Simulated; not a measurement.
## Dielectric function and optical constants of CdI2

Wanted: where CdI2 starts to absorb, how strongly, and its refractive index. The cell comes from an older database entry, whose edges can differ from later determinations, mostly by under a per cent.

Calculated with an electronic-structure code; DFT, PBE, plane-wave PAW, default files, scalar-relativistic, independent-particle optical response without local fields.

This is a report of a sequence of runs, with most program output left out.

### Step 1. Starting point

It takes space group P-3m1 (No. 164, trigonal). Conventional cell: a = 4.244 Å, b = 4.244 Å, c = 6.859 Å, α = 90.00°, β = 90.00°, γ = 120.00°. Nearest to I lie 3 Cd at 2.99 Å. Nearest to Cd lie 6 I at 2.99 Å. Farther neighbours and most contacts between anions are not listed.

### Step 2. Ground state and bands

The self-consistent density comes first; it also tells whether there is a gap, which decides the occupations and the need for a Drude term.

This step: DFT, PBE, plane-wave PAW, default files, scalar-relativistic, ground state.

Contents of input.yaml:

```yaml
crystal:
  lattice:
    - [4.244, 0.0, 0.0]
    - [-2.122, 3.6754118137, 0.0]
    - [0.0, 0.0, 6.859]
  atoms:
    - { symbol: I, position: [0.6666666667, 0.3333333333, 0.7508] }
    - { symbol: I, position: [0.3333333333, 0.6666666667, 0.2492] }
    - { symbol: Cd, position: [0.0, 0.0, 0.0] }
kpoints:
  mp_grid: { grid: [6, 6, 4] }
  band_path:
    path:
      - [[0.0, 0.0, 0.0], [0.5, 0.0, 0.0], [0.33333333, 0.33333333, 0.0], [0.0, 0.0, 0.0], [0.0, 0.0, 0.5], [0.5, 0.0, 0.5], [0.33333333, 0.33333333, 0.5], [0.0, 0.0, 0.5]]
      - [[0.5, 0.0, 0.5], [0.5, 0.0, 0.0]]
      - [[0.33333333, 0.33333333, 0.0], [0.33333333, 0.33333333, 0.5]]
    npoints: 6
scf:
  occupations: { method: fermi_dirac, width: 0.05 }
  n_extra_bands: 7
hamiltonian:
  xc: pbe
  pseudopotentials: { kind: paw }
output:
  forces: true
  stress: true
  populations: true
  write_bands: true
  write_density: true
  write_potential: true
  elf: true
  volumetric_format: npy
```

On the command line:

```sh
$ dft run input.yaml --threads 4 --pin off --max-ram 8192MiB --backend cpu --events-out ev --progress --plain --runs-dir out
```

The job ended after 5.6 s (4 threads of Arm Neoverse V1, shared host; peak memory 0.44 GiB; 15 s of CPU time).

Numbers from this step:

* free energy: -23281.9881 eV
* Fermi energy: 7.462 eV
* gap by band count: 2.400 eV
* electrons: 54
* symmetry operations: 12
* pressure: 1.864 GPa
* gap on the k-mesh: 2.400 eV
* volume: 107.0 Å³
* gap on the path: 2.398 eV
* least direct gap on the path: 2.631 eV

There is a gap, 2.40 eV on the path, so no carriers' term is needed. The cell is left with a pressure of 1.9 GPa and forces up to 0.12 eV/Å, as it stands unrelaxed at this level.

Electronic bands along the path, in eV, zero at the Fermi level; v1 is the highest filled band, c1 the lowest empty one:

```
    point     v4     v3     v2     v1    c1    c2    c3    c4
        Γ  -1.53  -1.38  -1.38  -1.36  1.27  3.24  5.12  5.12
  halfway  -2.66  -2.28  -1.41  -1.27  2.12  3.90  5.13  5.52
        M  -3.21  -2.75  -1.93  -1.35  1.45  3.79  4.73  5.30
  halfway  -3.12  -3.08  -2.01  -1.98  1.57  4.78  5.07  5.64
        K  -3.40  -3.16  -2.31  -2.31  1.48  5.82  5.82  6.21
  halfway  -3.22  -1.96  -1.95  -1.37  2.16  4.55  5.04  5.49
        Γ  -1.53  -1.38  -1.38  -1.36  1.27  3.24  5.12  5.12
  halfway  -1.61  -1.61  -1.29  -1.29  1.87  3.27  5.02  5.02
        A  -1.66  -1.66  -1.23  -1.23  2.40  3.29  4.92  4.92
  halfway  -2.35  -2.12  -2.10  -1.48  1.90  4.26  5.28  5.76
        L  -2.55  -2.44  -1.72  -1.67  1.17  3.72  4.62  5.42
  halfway  -3.28  -2.90  -1.63  -1.51  1.76  4.10  4.92  5.30
        H  -3.88  -3.51  -1.49  -1.49  2.26  4.33  4.33  5.88
  halfway  -2.70  -2.42  -1.81  -1.69  2.08  4.56  5.31  5.38
        A  -1.66  -1.66  -1.23  -1.23  2.40  3.29  4.92  4.92
jump to L  -2.55  -2.44  -1.72  -1.67  1.17  3.72  4.62  5.42
  halfway  -2.88  -2.66  -1.72  -1.50  1.23  3.80  5.15  5.35
        M  -3.21  -2.75  -1.93  -1.35  1.45  3.79  4.73  5.30
jump to K  -3.40  -3.16  -2.31  -2.31  1.48  5.82  5.82  6.21
  halfway  -3.69  -3.33  -1.86  -1.86  1.84  4.95  4.95  6.15
        H  -3.88  -3.51  -1.49  -1.49  2.26  4.33  4.33  5.88
```

Electrostatic potential energy in the ac plane at fractional y = 0.000, with atoms of Cd within 0.2 Å of it. With pseudopotentials it is smooth inside the atoms' cores, unlike the true potential.

Ten even steps from '_' (-19 eV) to '@' (12 eV), each cell a mean:
```
____..==%%@@@@@@@@%%##--____
____--**%%@@@@@@@@%%##++..__
--==**%%%%%%%%%%%%%%%%##++--
####%%%%%%%%%%%%%%%%%%%%%%##
%%%%@@@@%%%%####%%%%@@@@@@%%
@@@@@@@@@@%%######%%@@@@@@@@
@@@@@@@@@@%%%%%%%%%%@@@@@@@@
@@@@@@@@@@@@%%%%@@@@@@@@@@@@
@@@@@@@@@@@@@@@@@@@@@@@@@@@@
@@@@@@@@@@@@@@@@@@@@@@@@@@@@
@@@@@@@@@@@@@@@@@@@@@@@@@@@@
@@@@@@@@@@@@@@@@@@@@@@@@@@@@
@@@@@@@@@@@@@@@@@@@@@@@@@@@@
@@@@@@@@@@@@@@@@@@@@@@@@@@@@
@@@@@@@@@@%%%%%%%%@@@@@@@@@@
@@@@@@@@@@%%####%%%%@@@@@@@@
@@@@@@@@%%%%######%%@@@@@@@@
%%%%%%%%%%%%%%%%%%%%%%%%%%%%
==++##%%%%%%%%%%%%%%%%%%**++
__..==##%%@@@@@@@@%%%%**--..
____..++%%@@@@@@@@%%##--____
______==##@@@@@@@@%%**::____
```
Atoms in or near the plane, at fractional coordinates: Cd at (0.00, 0.00).

ELF in the ac plane at fractional y = 0.000, with atoms of Cd within 0.2 Å of it. It is the smooth field of the valence electrons, not physical close to the nuclei.

Ten even steps from '0' (0.00) to '9' (0.88), each cell a mean:
```
87421111111357
65311233321245
33112566642123
11125777764211
11136788875211
00146888876310
00136888875200
00025788764200
00013556542100
00001122110000
00000000000000
00000011000000
00012344431000
00024677764100
00136788875200
00146888876310
01146888875310
11125788874211
22113677652112
54212345421134
76421122111357
98521100111368
```
Atoms in or near the plane, at fractional coordinates: Cd at (0.00, 0.00).

### Step 3. Spectrum

With the density converged, the vertical transitions are summed over the zone.

This step: DFT, PBE, plane-wave PAW, default files, scalar-relativistic, independent-particle optical response without local fields.

input.yaml, the sections that differ from step 2:

```yaml
kpoints:
  mp_grid: { grid: [6, 6, 4] }
scf:
  occupations: { method: fixed }
output:
  optics:
    e_range: [0, 20]
    de: 0.05
    sigma: 0.1
    nscf_kmesh: { grid: [9, 9, 4] }
    bands: { spectra_wanted_up_to: 20 }
# crystal, hamiltonian: as in step 2
```

Run time: 88 s. Hardware: 4 threads; peak memory 1.4 GiB.

This step gave:

* electronic dielectric constant ε∞, mean over x, y and z (by symmetry where fewer were run): 6.034
* absorption onset, first axis (α over 10⁴ cm⁻¹, or the direct gap if that lies higher): 2.669 eV
* main peak of Im epsilon, first axis: 5.391 eV
* centre of weight of the strongest loss peak in the window: 16.41 eV
* photocurrent from vertical transitions in a film 500 nm thick on a perfect mirror (two passes), AM1.5G, no front reflection, all carriers collected: 4.310 mA/cm²
* least direct gap on the mesh: 2.631 eV
* bands summed: 76
* spectra valid up to: 28.37 eV
* program's estimate of the k-sum error in Im epsilon: 0.06 %
* electrons in the f-sum: 33.50

The Im ε has structure finer than the step of the table below, so its rows give means over 0.5 eV, whole bins alone (the curve runs from 0 to 20 eV). Peaks (eV: height): E ∥ x or y 3.95: 10.2, 5.40: 10.5, 6.50: 7.41, 8.05: 6.40; E ∥ z 3.50: 5.53, 4.55: 5.25, 5.70: 11.8, 6.80: 9.72, 8.10: 4.86.

The Im ε by photon energy; means over each step:

```
photon energy (eV)  E ∥ x or y  E ∥ z
               2.0           0      0
               2.5      0.0833  0.153
               3.0        1.52   3.27
               3.5        4.25   5.34
               4.0        9.15   4.33
               4.5        7.02   4.64
               5.0        6.44   3.64
               5.5        9.98   9.92
               6.0        6.66   9.50
               6.5        6.75   7.59
               7.0        5.39   8.25
               7.5        5.12   4.41
               8.0        5.56   4.17
               8.5        3.78   4.23
               9.0        2.77   3.33
               9.5        2.82   2.52
              10.0        2.10   1.97
              10.5        1.76   1.76
              11.0        1.39   1.56
              11.5        1.24   1.37
              12.0        1.08  0.970
              12.5        1.10   1.05
              13.0        1.06   1.09
              13.5       0.998   1.03
              14.0        1.08  0.989
              14.5       0.893  0.878
              15.0       0.587  0.710
              15.5       0.502  0.484
              16.0       0.466  0.468
              16.5       0.513  0.483
              17.0       0.463  0.440
              17.5       0.474  0.441
              18.0       0.432  0.452
              18.5       0.447  0.435
              19.0       0.399  0.400
              19.5       0.371  0.371
```

Re ε against photon energy:

```
photon energy (eV)  E ∥ x or y    E ∥ z
                 0        6.09     5.92
                 1        6.30     6.12
                 2        7.11     6.97
                 3        9.77     9.88
                 4        7.06     5.47
                 5        7.12     6.81
                 6      -0.176    0.723
                 7      -0.372    -1.69
                 8     -0.0285    0.258
                 9       -1.06    -1.71
                10       -1.11   -0.964
                11      -0.696   -0.603
                12      -0.305   -0.398
                13      -0.166   -0.227
                14    -0.00270  -0.0732
                15      -0.138   -0.191
                16       0.213    0.194
                17       0.322    0.304
                18       0.403    0.418
                19       0.425    0.454
                20       0.476    0.535
```

Loss function −Im 1/ε at q → 0 against energy loss; read off at these points:

```
energy loss (eV)  E ∥ x or y   E ∥ z
            2.50      2.7e-5  1.6e-4
            3.00      0.0157  0.0320
            3.50      0.0320  0.0669
            4.00      0.0671  0.0890
            4.50       0.110  0.0785
            5.00      0.0678  0.0554
            5.50      0.0921  0.0602
            6.00       0.163   0.102
            6.50       0.133   0.127
            7.00       0.198   0.114
            7.50       0.190   0.189
            8.00       0.160   0.221
            8.50       0.199   0.228
            9.00       0.324   0.241
            9.50       0.287   0.276
           10.00       0.378   0.411
           10.50       0.411   0.437
           11.00       0.580   0.564
           11.50       0.643   0.533
           12.00       0.854   0.869
           12.50       0.876   0.909
           13.00       0.910   0.866
           13.35        1.05    1.02
           13.50        1.00   0.946
           14.00       0.937    1.02
           14.50        1.02    1.13
           15.00        1.65    1.31
           15.50        1.94    2.07
           15.60        2.02    2.08
           15.65        2.03    2.08
           16.00        1.79    1.80
           16.50        1.49    1.57
           17.00        1.47    1.55
           17.50        1.42    1.30
           18.00        1.24    1.19
           18.50        1.24    1.28
           19.00        1.18    1.09
           19.50        1.11    1.03
           20.00       0.987   0.860
```

Values under 1 per cm are given as 1. Absorption coefficient against photon energy:

```
photon energy (eV)  E ∥ x or y (1/cm)  E ∥ z (1/cm)
              0.00                  1             1
              1.00                  1             1
              2.00                  1             1
              3.00              74588         1.7e5
              4.00              6.4e5         3.5e5
              5.00              4.9e5         2.9e5
              6.00              1.1e6         1.3e6
              7.00              1.2e6         1.6e6
              8.00              1.4e6         1.2e6
              9.00              1.3e6         1.5e6
             10.00              1.3e6         1.3e6
             11.00              1.2e6         1.2e6
             12.00              1.0e6         1.0e6
             13.00              1.0e6         1.1e6
             14.00              1.0e6         1.0e6
             15.00              9.2e5         1.0e6
             16.00              6.2e5         6.5e5
             17.00              5.9e5         5.8e5
             18.00              5.5e5         5.7e5
             19.00              5.4e5         5.3e5
             20.00              4.7e5         4.7e5
```

The reflectivity at normal incidence has structure finer than the step of the table below, so its rows give means over 0.5 eV, whole bins alone (the curve runs from 0 to 20 eV). Peaks (eV: height): E ∥ x or y 3.90: 37.0, 5.85: 39.5, 6.85: 36.6, 8.45: 45.4, 9.70: 39.2, 14.65: 26.8; E ∥ z 3.00: 28.6, 5.90: 40.7, 7.20: 47.2, 9.60: 42.6, 11.60: 36.2, 13.05: 22.8, 15.15: 25.4.

Table of reflectivity at normal incidence by photon energy; means over each step:

```
photon energy (eV)  E ∥ x or y (%)  E ∥ z (%)
               0.5            18.1       17.6
               1.0            18.5       18.0
               1.5            19.3       18.9
               2.0            20.7       20.4
               2.5            23.4       23.7
               3.0            27.1       28.3
               3.5            31.2       27.5
               4.0            35.2       23.4
               4.5            29.6       24.6
               5.0            28.7       24.3
               5.5            38.1       36.9
               6.0            34.3       39.0
               6.5            33.2       33.2
               7.0            33.2       44.2
               7.5            31.5       42.7
               8.0            35.2       29.8
               8.5            43.7       36.6
               9.0            34.8       40.1
               9.5            36.3       40.0
              10.0            36.5       35.0
              10.5            36.9       34.4
              11.0            32.9       30.0
              11.5            30.5       33.9
              12.0            25.0       29.0
              12.5            20.6       18.4
              13.0            20.6       21.1
              13.5            17.4       18.2
              14.0            18.1       19.4
              14.5            25.5       20.6
              15.0            24.2       24.0
              15.5            17.4       19.5
              16.0            11.5       12.4
              16.5            9.56       9.81
              17.0            8.19       8.32
              17.5            7.61       6.50
              18.0            6.12       5.77
              18.5            6.06       5.96
              19.0            5.42       4.91
              19.5            4.87       4.42
```

Optical constants at common wavelengths, from n + ik = √ε:

```
wavelength (nm)  n xy   k xy  R (%) xy     1/α xy   n z    k z  R (%) z      1/α z
           1550  2.49  0.000      18.3  over 1 mm  2.46  0.000     17.8  over 1 mm
           1064  2.53  0.000      18.7  over 1 mm  2.49  0.000     18.2  over 1 mm
            633  2.66  0.000      20.5  over 1 mm  2.63  0.000     20.1  over 1 mm
            532  2.77  0.000      22.1  over 1 mm  2.76  0.000     22.0  over 1 mm
            450  3.06  0.098      25.8     365 nm  3.16  0.158     27.1     227 nm
            405  3.16  0.269      27.3     120 nm  3.16  0.618     28.6      52 nm
            248  2.84  0.961      27.4      21 nm  2.67  0.582     22.7      34 nm
```

Rows near the edge hang on the gap, which this functional as a rule makes too small, and phonon-assisted absorption is left out.

A film 1 µm thick would pass 63 % of daylight and look yellow-green in transmission (x = 0.394, y = 0.475). A larger true gap would move the edge to shorter wavelengths and change the colour.

At 1064 nm the birefringence n(z) − n(x) is -0.035: the crystal is uniaxial negative at this level.

The f-sum over the summed bands holds 33.5 of the cell's 54 electrons outside the frozen cores, 32 of which lie in bands more than 12 eV below the Fermi level, whose transitions come at higher energies. Up to 20 eV the strength has a mean oscillator energy of 6.7 eV, close to the main peak.

### Step 4. Static response with local fields

Perturbation theory gives the static response with local fields and the functional's kernel, and it needs no empty bands.

This step: DFT, PBE, plane-wave PAW, default files, scalar-relativistic, static field response by perturbation theory with local fields.

input.yaml: that of step 3 with these lines changed.

```diff
@@ -16,8 +16,2 @@
   pseudopotentials: { kind: paw }
-output:
-  optics:
-    e_range: [0, 20]
-    de: 0.05
-    sigma: 0.1
-    nscf_kmesh: { grid: [9, 9, 4] }
-    bands: { spectra_wanted_up_to: 20 }
+dielectric: {}
```

Elapsed: 98 s, on 4 threads; peak memory 1.6 GiB; 5.9 min of CPU time.

Read-outs, printed or worked out from the files:

* electronic dielectric constant ε∞, mean over x, y and z (by symmetry where fewer were run): 5.338

ε∞ with local fields:

```
5.64 0.00 0.00
0.00 5.64 0.00
0.00 0.00 4.73
```

Diagonal elements. Born, by row:

```
atom  Z*xx (e)  Z*yy (e)  Z*zz (e)
  I1    -1.486    -1.486     -0.85
  I2    -1.486    -1.486     -0.85
 Cd3     2.972     2.972       1.7
```

Mean Born charges are I -1.27 and Cd +2.55, against formal valences of -1 and +2. They are far from isotropic: Cd has +2.97, +2.97 and +1.70 along x, y and z.

### Step 5. Summary of results

```json
{"gap on the path": "2.40 eV", "least direct gap on the path": "2.63 eV", "electronic dielectric constant ε∞, mean over x, y and z (by symmetry where fewer were run) (independent particles)": "6.03", "absorption onset, first axis (α over 10⁴ cm⁻¹, or the direct gap if that lies higher)": "2.67 eV", "main peak of Im epsilon, first axis": "5.39 eV", "centre of weight of the strongest loss peak in the window, first axis": "16.4 eV", "photocurrent from vertical transitions in a film 500 nm thick on a perfect mirror (two passes), AM1.5G, no front reflection, all carriers collected": "4.31 mA/cm²", "electronic dielectric constant ε∞, mean over x, y and z (by symmetry where fewer were run) (static response with local fields)": "5.34"}
```

In words: At this level (PBE, independent particles) CdI2 has a mean ε∞ = 6.03 (5.34 with local fields) and n = 2.49 at 1550 nm (E ∥ x); absorption sets in near 2.7 eV, and Im ε peaks at 5.4 eV (E ∥ x). The gap is indirect (2.40 eV), so absorption without phonons can begin only at the direct gap of 2.63 eV. The absorption coefficient passes 10⁴ cm⁻¹ at 2.67 eV, inside the visible range. The strongest loss structure up to 20 eV has its centre of weight at 16.4 eV; a free-electron gas of the 33.5 electrons in the f-sum would put its plasmon at 20.8 eV. Distinct maxima of Im ε, read by a parabola through the highest points, lie at 3.94 eV (10), 5.39 eV (10), 6.49 eV (7.4) and 8.05 eV (6.4) for E ∥ x or y. The f-sum over the summed bands holds 33.5 of the cell's 54 electrons outside the frozen cores, 32 of which lie in bands more than 12 eV below the Fermi level, whose transitions come at higher energies. Up to 20 eV the strength has a mean oscillator energy of 6.7 eV, close to the main peak. A film 1 µm thick would pass 63 % of daylight and look yellow-green in transmission (x = 0.394, y = 0.475). A larger true gap would move the edge to shorter wavelengths and change the colour. At 1064 nm the birefringence n(z) − n(x) is -0.035: the crystal is uniaxial negative at this level. In the base spectrum excitons and phonon-assisted transitions are missing, and so are local fields; PBE gaps are as a rule too small, which pulls the onset down and ε∞ up. In the base run ε includes the program's bounded estimate of what the bands above those summed add. Spin-orbit coupling is left out although heavy atoms are present.

[Logs are printed without paths, hosts, clocks, repeated set-up lines and the standing remarks that a program may print on its own settings, such as how far it seeks lower states.]

[Hosts, paths, dates, database ids (printed as entryN), source tags and the programs' standing remarks are cut or masked in the printed files.]
